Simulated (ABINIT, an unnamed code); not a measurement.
# Quasiparticle gap of SiC (Moissanite) in ABINIT, part 3 of 3

How does a plane-wave GW calculation on SiC (Moissanite) run from the first input to the gap?

ABINIT 10.8.3.22 (patched build); LDA and many-body steps on it, plane waves. Known limits of the many-body steps: not at the basis limit; coarse k mesh.

So far. Step 3 (Bands along the symmetry lines): The gap is 2.222 eV, as in the run before at this level. Step 4 (Empty states on the mesh, 3×3×2 mesh, 143 bands): On this mesh the gap is 2.222 eV.

### 5. Screening, 3×3×2 mesh, 131 bands, screening to 217.7 eV

The RPA dielectric matrix is built and inverted for each q.

This step: RPA screening on LDA, plane waves, norm-conserving pseudopotentials.

The input, run.abi:

```
acell 3*1.0 Angstrom
rprim 
  3.075999999976 0.000000000005 0.000000000000
  -1.537999999993 2.663894142018 0.000000000000
  0.000000000000 0.000000000000 5.048000000000
ntypat 2
znucl 14 6
natom 4
typat 1 1 2 2
xred 
  0.333333333333 0.666666666667 0.000000000000
  0.666666666667 0.333333333333 0.500000000000
  0.333333333333 0.666666666667 0.385000000000
  0.666666666667 0.333333333333 0.885000000000
pp_dirpath "pseudos"
pseudos "Si.upf, C.upf"
ecut 37
ngkpt 3 3 2
nshiftk 1
shiftk 0 0 0
kptopt 1
chksymbreak 0
istwfk *1
occopt 1
irdwfk 1
optdriver 3
nband 131
ecuteps 8
inclvkb 2
awtr 1
symchi 1
indata_prefix "in"
outdata_prefix "out"
tmpdata_prefix "tmp"
```

The run is started by

```sh
abinit run.abi > log
```

Numbers of over 12 decimals in the logs are rounded to 6 here.

What it wrote:

```text
.Version 10.8.3.22 of ABINIT. v10.8.2 released Aug 2026.

 Symmetries : space group P6_3 m c (#186); Bravais hP (primitive hexag.)
[... echo of the input left out ...]
== DATASET  1 ==================================================================
-   mpi_nproc: 1, omp_nthreads: -1 (-1 if OMP is not activated)

--- !DatasetInfo
iteration_state: {dtset: 1, }
dimensions: {natom: 4, nkpt: 6, mband: 131, nsppol: 1, nspinor: 1, nspden: 1, mpw: 3018, }
cutoff_energies: {ecut:  37.0, pawecutdg:  -1.0, }
electrons: {nelect:   1.60000000E+01, charge:   0.00000000E+00, occopt:   1.00000000E+00, tsmear:   1.00000000E-02, }

 SCREENING: Calculation of the susceptibility and dielectric matrices

 Based on a program developped by R.W. Godby, V. Olevano, G. Onida, and L. Reining.
 Incorporated in ABINIT by V. Olevano, G.-M. Rignanese, and M. Torrent.
.Using double precision arithmetic ; gwpc =  8

[... cell and pseudopotentials left out ...]
--------------------------------------------------------------------------------

 ==== K-mesh for the wavefunctions ====
 Number of points in the irreducible wedge :     6
[... list of points left out ...]
 Together with 12 symmetry operations and time-reversal symmetry
 yields    18 points in the full Brillouin Zone.

 ==== Q-mesh for the screening function ====
 Number of points in the irreducible wedge :     6
[... list of points left out ...]
 Together with 12 symmetry operations and time-reversal symmetry
 yields    18 points in the full Brillouin Zone.

 setmesh: FFT mesh size selected  =    24x   24x   40
          total number of points  =        23040

 vcoul_init : cutoff-mode = AUXILIARY_FUNCTION
 q-points for optical limit:   1
     1)      0.000010    0.000020    0.000030

- screening: taking advantage of time-reversal symmetry
- Maximum band index for partially occupied states nbvw = 8
- Remaining bands to be divided among processors   nbcw = 123
- Number of bands treated by each node ~123

 Number of electrons calculated from density =   16.0000; Expected =   16.0000
 average of density, n =  0.057319
 r_s =    1.6089
 omega_plasma =   23.0944 [eV]

 calculating chi0 at frequencies [eV] :
  1    0.000000E+00    0.000000E+00
  2    0.000000E+00    2.309436E+01

--------------------------------------------------------------------------------
  q-point number  1        q = ( 0.000000, 0.000000, 0.000000) [r.l.u.]
--------------------------------------------------------------------------------
[... chi0 elements left out ...]
 For q-point:  0.000010 0.000020 0.000030
  dielectric constant =   8.7972
  dielectric constant without local fields =   9.6390

  Average fulfillment of the sum rule on Im[epsilon] for q-point    1 :     87.68  [%]
[... wings left out ...]
  q-point number  2        q = ( 0.333333, 0.000000, 0.000000) [r.l.u.]
--------------------------------------------------------------------------------
[... chi0 elements left out ...]
  Average fulfillment of the sum rule on Im[epsilon] for q-point    2 :     90.25  [%]

 [... 4 further q-points ...]
```

Numbers from this step:

```
ε∞ with local fields, on this mesh, along the program's q direction : 8.797
the same without local fields                                       : 9.639
plasma frequency                                                    : 23.09 eV
plane waves in the screening matrix                                 : 313
```

Local fields lower ε∞ by 9 %. On a Γ-centred mesh this coarse the value itself is usually too large, while a short band sum pulls it down.

### 6. Self-energy, 3×3×2 mesh, 131 bands, screening to 217.7 eV

The self-energy is evaluated for the states that the input lists, and the levels follow from it, in one-shot runs by the linearised quasiparticle equation.

This step: G0W0 on LDA, plane waves, norm-conserving pseudopotentials.

run.abi, as its differences from that of step 5:

```diff
@@ -25,8 +25,19 @@
 irdwfk 1
-optdriver 3
+optdriver 4
 nband 131
+gwcalctyp 0
+ecutsigx 37
+symsigma 1
+nkptgw 3
+kptgw 
+  0.0000000000 0.0000000000 0.0000000000
+  0.3333333333 0.3333333333 0.0000000000
+  0.3333333333 0.0000000000 0.0000000000
+bdgw 
+  6 10
+  7 10
+  7 10
 ecuteps 8
-inclvkb 2
-awtr 1
-symchi 1
+irdscr 1
+ppmodel 1
 indata_prefix "in"
```

The run is started by

```sh
abinit run.abi > log
```

What it wrote:

```text
.Version 10.8.3.22 of ABINIT. v10.8.2 released Aug 2026.

 Symmetries : space group P6_3 m c (#186); Bravais hP (primitive hexag.)
[... echo of the input left out ...]
== DATASET  1 ==================================================================
-   mpi_nproc: 1, omp_nthreads: -1 (-1 if OMP is not activated)

--- !DatasetInfo
iteration_state: {dtset: 1, }
dimensions: {natom: 4, nkpt: 6, mband: 131, nsppol: 1, nspinor: 1, nspden: 1, mpw: 3018, }
cutoff_energies: {ecut:  37.0, pawecutdg:  -1.0, }
electrons: {nelect:   1.60000000E+01, charge:   0.00000000E+00, occopt:   1.00000000E+00, tsmear:   1.00000000E-02, }

 SIGMA: Calculation of the GW corrections

 Based on a program developped by R.W. Godby, V. Olevano, G. Onida, and L. Reining.
 Incorporated in ABINIT by V. Olevano, G.-M. Rignanese, and M. Torrent.
.Using double precision arithmetic ; gwpc =  8

[... cell and pseudopotentials left out ...]
--------------------------------------------------------------------------------

 ==== K-mesh for the wavefunctions ====
 Number of points in the irreducible wedge :     6
[... list of points left out ...]
 Together with 12 symmetry operations and time-reversal symmetry
 yields    18 points in the full Brillouin Zone.

 ==== Q-mesh for screening function ====
 Number of points in the irreducible wedge :     6
[... list of points left out ...]
 Together with 12 symmetry operations and time-reversal symmetry
 yields    18 points in the full Brillouin Zone.

 vcoul_init : cutoff-mode = AUXILIARY_FUNCTION
 q-points for optical limit:   1
     1)      0.000010    0.000020    0.000030
 setmesh: FFT mesh size selected  =    27x   27x   54
          total number of points  =        39366

 Number of electrons calculated from density =   16.0000; Expected =   16.0000
 average of density, n =  0.057319
 r_s =    1.6089
 omega_plasma =   23.0944 [eV]

 === KS Band Gaps ===
  >>>> For spin  1
   Minimum direct gap =   4.3111 [eV], located at k-point      :   0.3333  0.0000  0.0000
   Fundamental gap    =   2.2220 [eV], Top of valence bands at :   0.0000  0.0000  0.0000
                                       Bottom of conduction at :   0.3333  0.3333  0.0000
 SIGMA fundamental parameters:
 PLASMON POLE MODEL  1
 number of plane-waves for SigmaX                 2997
 number of plane-waves for SigmaC and W            313
 number of plane-waves for wavefunctions          2997
 number of bands                                   131
 number of independent spin polarizations            1
 number of spinorial components                      1
 number of k-points in IBZ                           6
 number of q-points in IBZ                           6
 number of symmetry operations                      12
 number of k-points in BZ                           18
 number of q-points in BZ                           18
 number of frequencies for dSigma/dE                 9
 frequency step for dSigma/dE [eV]                0.25
 number of omega for Sigma on real axis              0
 max omega for Sigma on real axis  [eV]           0.00
 zcut for avoiding poles [eV]                     0.10

 EPSILON^-1 parameters (SCR file):
 dimension of the eps^-1 matrix on file            313
 dimension of the eps^-1 matrix used               313
 number of plane-waves for wavefunctions          2997
 number of bands                                   131
 number of q-points in IBZ                           6
 number of frequencies                               2
 number of real frequencies                          1
 number of imag frequencies                          1

 matrix elements of self-energy operator (all in [eV])

 Perturbative Calculation

--- !SelfEnergy_ee
iteration_state: {dtset: 1, }
kpoint     : [   0.000,    0.000,    0.000, ]
spin       : 1
KS_gap     :    4.582
QP_gap     :    5.411
Delta_QP_KS:    0.829
data: !SigmaeeData |
     Band     E0 <VxcDFT>   SigX SigC(E0)      Z dSigC/dE  Sig(E)    E-E0       E
        6   7.133 -14.990 -17.767   2.309   0.793  -0.261 -15.361  -0.372   6.761
        7   7.133 -14.990 -17.767   2.309   0.793  -0.261 -15.361  -0.372   6.761
        8   7.406 -14.790 -16.951   1.836   0.796  -0.257 -15.049  -0.259   7.147
        9  11.988 -12.231  -6.614  -4.908   0.806  -0.241 -11.660   0.570  12.559
       10  13.440 -12.726  -6.990  -5.133   0.797  -0.254 -12.245   0.481  13.921

--- !SelfEnergy_ee
iteration_state: {dtset: 1, }
kpoint     : [   0.333,    0.333,    0.000, ]
spin       : 1
KS_gap     :    6.273
QP_gap     :    7.338
Delta_QP_KS:    1.065
data: !SigmaeeData |
     Band     E0 <VxcDFT>   SigX SigC(E0)      Z dSigC/dE  Sig(E)    E-E0       E
        7   3.355 -12.968 -16.502   2.791   0.786  -0.272 -13.552  -0.585   2.770
        8   3.355 -12.968 -16.502   2.791   0.786  -0.272 -13.552  -0.585   2.770
        9   9.628 -10.035  -5.275  -4.180   0.827  -0.210  -9.555   0.480  10.108
       10  15.267 -12.414  -6.320  -5.112   0.800  -0.251 -11.629   0.785  16.052

--- !SelfEnergy_ee
iteration_state: {dtset: 1, }
kpoint     : [   0.333,    0.000,    0.000, ]
spin       : 1
KS_gap     :    4.311
QP_gap     :    5.328
Delta_QP_KS:    1.017
data: !SigmaeeData |
     Band     E0 <VxcDFT>   SigX SigC(E0)      Z dSigC/dE  Sig(E)    E-E0       E
        7   5.627 -13.630 -16.244   2.083   0.796  -0.257 -14.052  -0.422   5.205
        8   6.203 -14.579 -17.688   2.494   0.791  -0.264 -15.066  -0.487   5.716
        9  10.514 -10.835  -5.676  -4.512   0.819  -0.221 -10.305   0.530  11.044
       10  12.172 -11.492  -6.132  -4.605   0.811  -0.233 -10.880   0.612  12.784

== END DATASET(S) ==============================================================
================================================================================

 -outvars: echo values of variables after computation  --------
           etotal      0.0000000000E+00
            nband         131
             nkpt           6
          spgroup         186
 [... the other variables as echoed above ...]

 Calculation completed.
```

Numbers from this step:

| Quantity | Value |
| --- | --- |
| G0W0 gap on the points computed | 2.961 eV |
| starting gap on the mesh | 2.222 eV |
| k of the valence top | 0, 0, 0 |
| k of the conduction bottom | 0.3333, 0.3333, 0 |
| Z at the valence top | 0.796 |
| Z at the conduction bottom | 0.827 |
| least direct G0W0 gap on the computed points | 5.328 eV |

The gap on the mesh goes from 2.22 eV to 2.96 eV, a correction of +0.74 eV.

Limits: finite bands, cutoff and mesh; coarse k mesh. v1 is the top filled band, c1 the lowest empty one. Levels before and after the correction, in eV, zero at the valence-band top of each column:

|  | conduction bottom | valence top |
| --- | --- | --- |
| Kohn-Sham | 2.22 | 0.00 |
| G0W0 | 2.96 | 0.00 |

|  | level | energy (eV) |
| --- | --- | --- |
| Kohn-Sham | Γ v3-v2 | -0.273 |
| Kohn-Sham | Γ v1 | 0.000 |
| Kohn-Sham | Γ c1 | 4.582 |
| Kohn-Sham | Γ c2 | 6.034 |
| Kohn-Sham | (0.333 0.333 0) v2-v1 | -4.051 |
| Kohn-Sham | (0.333 0.333 0) c1 | 2.222 |
| Kohn-Sham | (0.333 0.333 0) c2 | 7.861 |
| G0W0 | Γ v3-v2 | -0.386 |
| G0W0 | Γ v1 | 0.000 |
| G0W0 | Γ c1 | 5.412 |
| G0W0 | Γ c2 | 6.774 |
| G0W0 | (0.333 0.333 0) v2-v1 | -4.377 |
| G0W0 | (0.333 0.333 0) c1 | 2.961 |
| G0W0 | (0.333 0.333 0) c2 | 8.905 |

### 8. Results

```json
{
  "LDA gap": "2.22 eV, indirect",
  "G0W0 gap on the mesh": "2.96 eV",
  "GW settings": "3×3×2 mesh, 131 bands, screening to 217.7 eV, Godby-Needs plasmon pole",
  "known limits": "not at the basis limit; coarse k mesh"
}
```

G0W0 moves the gap on the mesh from 2.22 eV to 2.96 eV (+0.74 eV), with Z of 0.80 and 0.83 at the edges. Local fields lower the RPA ε∞ on this mesh from 9.64 to 8.80; a Γ-centred mesh this coarse tends to raise both, most where the direct gap is narrow, while a short band sum lowers them. Only 3 of the mesh's irreducible points were corrected, so a valley elsewhere could overtake. Against experiment, by G0W0@LDA: the gap of 2.96 eV lies −0.37 eV from the measured 3.33 eV (kind not stated, quoted 2020). The calculation has static nuclei and no excitons; a measured gap holds zero-point and thermal motion, which mostly lowers it. Bands and cutoff are finite, so the gap is not at the basis limit. The miss can reach some tenths of an eV and take either sign; the mesh is an error of its own. In the G0W0 run levels were corrected at 3 k points alone, so a gap called «on the mesh» is the least over those, and an edge elsewhere would be missed. The 3×3×2 mesh is coarse for this cell, which bears on the long-range parts of exchange and screening.

[Paths, hosts, dates, memory and timing lines, banners, echoed tables and standing remarks are left out of the program output.]

[Logs are printed without paths, hosts, clocks, repeated set-up lines and the standing remarks that a program may print on its own settings, such as how far it seeks lower states.]

[Runs of the session that timed out or met a known fault of the program may be left out.]

[Hosts, paths, dates, database ids (printed as entryN), source tags and the programs' standing remarks are cut or masked in the printed files.]

[G0W0 gaps are taken among the corrected bands and points alone; a level outside them can change the order at an edge.]

[Where the unnamed code stands beside ABINIT at settings called matched, ABINIT's density can come from a denser mesh and the files from another edition; pairs whose starting gaps differed by over 0.03 eV were left out, so agreement reads better than it is.]
